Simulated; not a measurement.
# Cost against accuracy in the optics of SrO

Settings are changed, step by step, from a base run on SrO. The cell comes from an older database entry, whose edges can differ from later determinations, mostly by under a per cent.

Program: an electronic-structure code. Level of theory: DFT, PBE, plane-wave PAW, default files, scalar-relativistic, independent-particle optical response without local fields. Results are calculated unless marked as measured.

Report form: the programs' logs are mostly left out.

The database entry behind the starting cell differs from later determinations by our own check (about 0.5 % short), so it need not match the best structure at ambient conditions.

### Step 1. Set-up

It takes space group Fm-3m (No. 225, cubic). The conventional cell has a = 5.133 Å, b = 5.133 Å, c = 5.133 Å, α = 90.00°, β = 90.00°, γ = 90.00°. Nearest to Sr lie 6 O at 2.57 Å. Nearest to O lie 6 Sr at 2.57 Å. Farther neighbours and most contacts between anions are not listed.

### Step 2. Spectrum

With the density converged, the vertical transitions are summed over the zone.

File input.yaml:

```yaml
crystal:
  lattice:
    - [0.0, 2.5663, 2.5663]
    - [2.5663, 0.0, 2.5663]
    - [2.5663, 2.5663, 0.0]
  atoms:
    - { symbol: Sr, position: [0.5, 0.5, 0.5] }
    - { symbol: O, position: [0.0, 0.0, 0.0] }
kpoints:
  mp_grid: { grid: [8, 8, 8] }
scf:
  occupations: { method: fixed }
hamiltonian:
  xc: pbe
  pseudopotentials: { kind: paw }
output:
  optics:
    e_range: [0, 22]
    de: 0.05
    sigma: 0.15
    nscf_kmesh: { grid: [12, 12, 12] }
    bands: { spectra_wanted_up_to: 22 }
```

Started as:

```console
$ dft run input.yaml --threads 4 --pin off --max-ram 8192MiB --backend cpu --events-out ev --progress --plain --runs-dir out
```

The job ended after 3.2 s (4 threads of Arm Neoverse V2, shared host; peak memory 0.55 GiB).

Read-outs, printed or worked out from the files:

| Property | Result |
| --- | --- |
| electronic dielectric constant ε∞, mean over x, y and z (by symmetry where fewer were run) | 3.946 |
| absorption onset, first axis (α over 10⁴ cm⁻¹, or the direct gap if that lies higher) | 3.384 eV |
| main peak of Im epsilon, first axis | 9.360 eV |
| centre of weight of the strongest loss peak in the window | 12.25 eV |
| photocurrent from vertical transitions in a film 500 nm thick on a perfect mirror (two passes), AM1.5G, no front reflection, all carriers collected | 0.6220 mA/cm² |
| least direct gap on the mesh | 3.384 eV |
| bands summed | 29 |
| spectra valid up to | 31.53 eV |
| program's estimate of the k-sum error in Im epsilon | 0.16 % |
| electrons in the f-sum | 12.41 |

The Im ε, any direction has structure finer than the step of the table below, so its rows give means over 1 eV, whole bins alone (the curve runs from 0 to 22 eV). Peaks (eV: height): 7.5: 3.93, 9.3: 6.15, 13.4: 2.15, 21.4: 2.34.

Im ε, any direction against photon energy; means over each step:

```tsv
photon energy (eV)	Im ε, any direction
2	0
3	0.0681
4	1.29
5	2.17
6	2.73
7	3.30
8	3.65
9	4.07
10	4.00
11	2.48
12	1.18
13	0.928
14	1.45
15	0.792
16	0.385
17	0.902
18	1.34
19	1.82
20	1.63
21	1.91
```

### Step 3. Sum at the mesh points, 12×12×12

Without k·p interpolation the sum runs over the mesh points alone, as most programs do it; it is cheaper and noisier.

input.yaml: that of step 2 with these lines changed.

```diff
@@ -21,2 +21,3 @@
     nscf_kmesh: { grid: [12, 12, 12] }
+    kdotp_interpolation: "off"
     bands: { spectra_wanted_up_to: 22 }
```

Wall time 2 s (4 threads); peak memory 0.32 GiB.

Numbers from this step:

- centre of weight of the strongest loss peak in the window: 12.23 eV

The sum runs over mesh points 0.18 Å⁻¹ apart with no interpolation, so peaks are partly noise of the mesh and static values carry its error.

The Im ε has structure finer than the step of the table below, so its rows give means over 0.5 eV, whole bins alone (the curve runs from 0 to 22 eV). Peaks (eV: height): base run 7.50: 3.93, 9.35: 6.15, 13.45: 2.15, 21.45: 2.34; sum at the mesh points, 12×12×12 4.50: 3.02, 5.20: 2.97, 6.00: 3.14, 7.60: 4.26, 8.00: 4.12, 9.35: 6.63, 21.40: 2.68.

The runs together. The Im ε by photon energy; means over each step:

```tsv
photon energy (eV)	base run	sum at the mesh points, 12×12×12
2.5	0	0
3.0	0.00413	0.00873
3.5	0.548	0.522
4.0	1.28	1.24
4.5	1.86	1.99
5.0	2.17	2.20
5.5	2.45	2.27
6.0	2.77	2.91
6.5	2.90	2.85
7.0	3.22	3.22
7.5	3.82	3.89
8.0	3.80	3.75
8.5	2.97	2.88
9.0	3.75	3.75
9.5	5.45	5.43
10.0	3.72	3.84
10.5	3.33	3.30
11.0	2.46	2.45
11.5	1.78	1.80
12.0	1.19	1.16
12.5	0.679	0.687
13.0	0.596	0.629
13.5	1.83	1.77
14.0	1.37	1.36
14.5	1.26	1.27
15.0	0.758	0.792
15.5	0.454	0.438
16.0	0.366	0.337
16.5	0.522	0.577
17.0	1.07	1.05
17.5	0.955	0.951
18.0	1.37	1.32
18.5	1.63	1.69
19.0	1.86	1.89
19.5	1.72	1.69
20.0	1.60	1.58
20.5	1.69	1.71
21.0	1.84	1.76
21.5	2.26	2.32
```

ε∞ stays at 3.95, the least direct gap stays at 3.38 eV and the centre of weight of the strongest loss peak stays at 12.2 eV, in 62 % of the base run's time.

### Step 4. Norm-conserving files

The geometry of step 2 again, with the potentials and the cutoff changed.

Another family of potentials for the same physics.

This step: DFT, PBE, plane waves, norm-conserving files, scalar-relativistic, independent-particle optical response without local fields.

input.yaml: that of step 3 with these lines changed.

```diff
@@ -14,3 +14,3 @@
   xc: pbe
-  pseudopotentials: { kind: paw }
+  pseudopotentials: { kind: nc }
 output:
@@ -21,3 +21,2 @@
     nscf_kmesh: { grid: [12, 12, 12] }
-    kdotp_interpolation: "off"
     bands: { spectra_wanted_up_to: 22 }
```

The cutoff isn't typed and follows the default for these files.

It took 9.1 s on 4 threads; peak memory 0.77 GiB; 35 s of CPU time.

This step gave:

- electronic dielectric constant ε∞, mean over x, y and z (by symmetry where fewer were run): 3.952
- absorption onset, first axis (α over 10⁴ cm⁻¹, or the direct gap if that lies higher): 3.385 eV
- main peak of Im epsilon, first axis: 9.363 eV
- centre of weight of the strongest loss peak in the window: 12.24 eV
- photocurrent from vertical transitions in a film 500 nm thick on a perfect mirror (two passes), AM1.5G, no front reflection, all carriers collected: 0.6197 mA/cm²
- least direct gap on the mesh: 3.385 eV
- spectra valid up to: 31.58 eV
- program's estimate of the k-sum error in Im epsilon: 0.17 %
- electrons in the f-sum: 12.54

The runs together. Table of Im ε by photon energy; read off at these points:

```tsv
photon energy (eV)	base run	norm-conserving files
3.00	3.9e-5	3.8e-5
3.50	0.579	0.576
4.00	1.25	1.24
4.50	1.87	1.86
5.00	2.17	2.17
5.50	2.45	2.45
6.00	2.82	2.81
6.50	2.89	2.88
7.00	3.20	3.19
7.50	3.93	3.91
8.00	3.90	3.89
8.50	2.86	2.87
9.00	3.37	3.34
9.35	6.15	6.15
9.50	5.68	5.71
10.00	3.59	3.60
10.50	3.43	3.44
11.00	2.49	2.50
11.50	1.80	1.82
12.00	1.20	1.21
12.50	0.668	0.670
13.00	0.436	0.437
13.50	2.07	2.07
14.00	1.30	1.30
14.50	1.24	1.24
15.00	0.737	0.736
15.50	0.445	0.444
16.00	0.361	0.361
16.50	0.455	0.450
17.00	1.17	1.17
17.50	0.846	0.840
18.00	1.36	1.37
18.50	1.63	1.63
19.00	1.88	1.90
19.50	1.73	1.75
20.00	1.60	1.63
20.50	1.78	1.80
21.00	1.83	1.82
21.50	2.34	2.37
22.00	2.08	2.10
```

ε∞ stays at 3.95, the least direct gap hardly moves (3.384 to 3.385 eV), the onset hardly moves (3.384 to 3.385 eV) and the main peak stays at 9.36 eV, at 2.8 times the base run's time.

### Step 5. Cost and result

Times are for 4 threads of Arm Neoverse V2, shared host. The series side by side:

```tsv
no.	run	electronic dielectric constant ε∞, mean over x, y and z (by symmetry where fewer were run)	centre of weight of the strongest loss peak in the window (eV)	least direct gap on the mesh (eV)	time	memory (GiB)
1	spectrum	3.946	12.25	3.384	3.2 s	0.55
2	sum at the mesh points, 12×12×12 (k not converged)	3.946	12.23	3.384	2 s	0.32
3	norm-conserving files	3.952	12.24	3.385	9.1 s	0.77
```

### Step 6. What came out

* electronic dielectric constant ε∞, mean over x, y and z (by symmetry where fewer were run) (independent particles): 3.95
* absorption onset, first axis (α over 10⁴ cm⁻¹, or the direct gap if that lies higher): 3.38 eV
* main peak of Im epsilon, first axis: 9.36 eV
* centre of weight of the strongest loss peak in the window, first axis: 12.2 eV
* photocurrent from vertical transitions in a film 500 nm thick on a perfect mirror (two passes), AM1.5G, no front reflection, all carriers collected: 0.622 mA/cm²

What this shows: ε∞ changes by under 1 % in “norm-conserving files” and “sum at the mesh points, 12×12×12”. Lines 0.15 eV wide carry a tail of absorption under the direct gap, past the threshold already at 3.32 eV. Excitons and phonon-assisted transitions are missing, and so are local fields; PBE gaps are as a rule too small, which pulls the onset down and ε∞ up. In the base run ε includes the program's bounded estimate of what the bands above those summed add.

[Logs are printed without paths, hosts, clocks, repeated set-up lines and the standing remarks that a program may print on its own settings, such as how far it seeks lower states.]

[Hosts, paths, dates, database ids (printed as entryN), source tags and the programs' standing remarks are cut or masked in the printed files.]
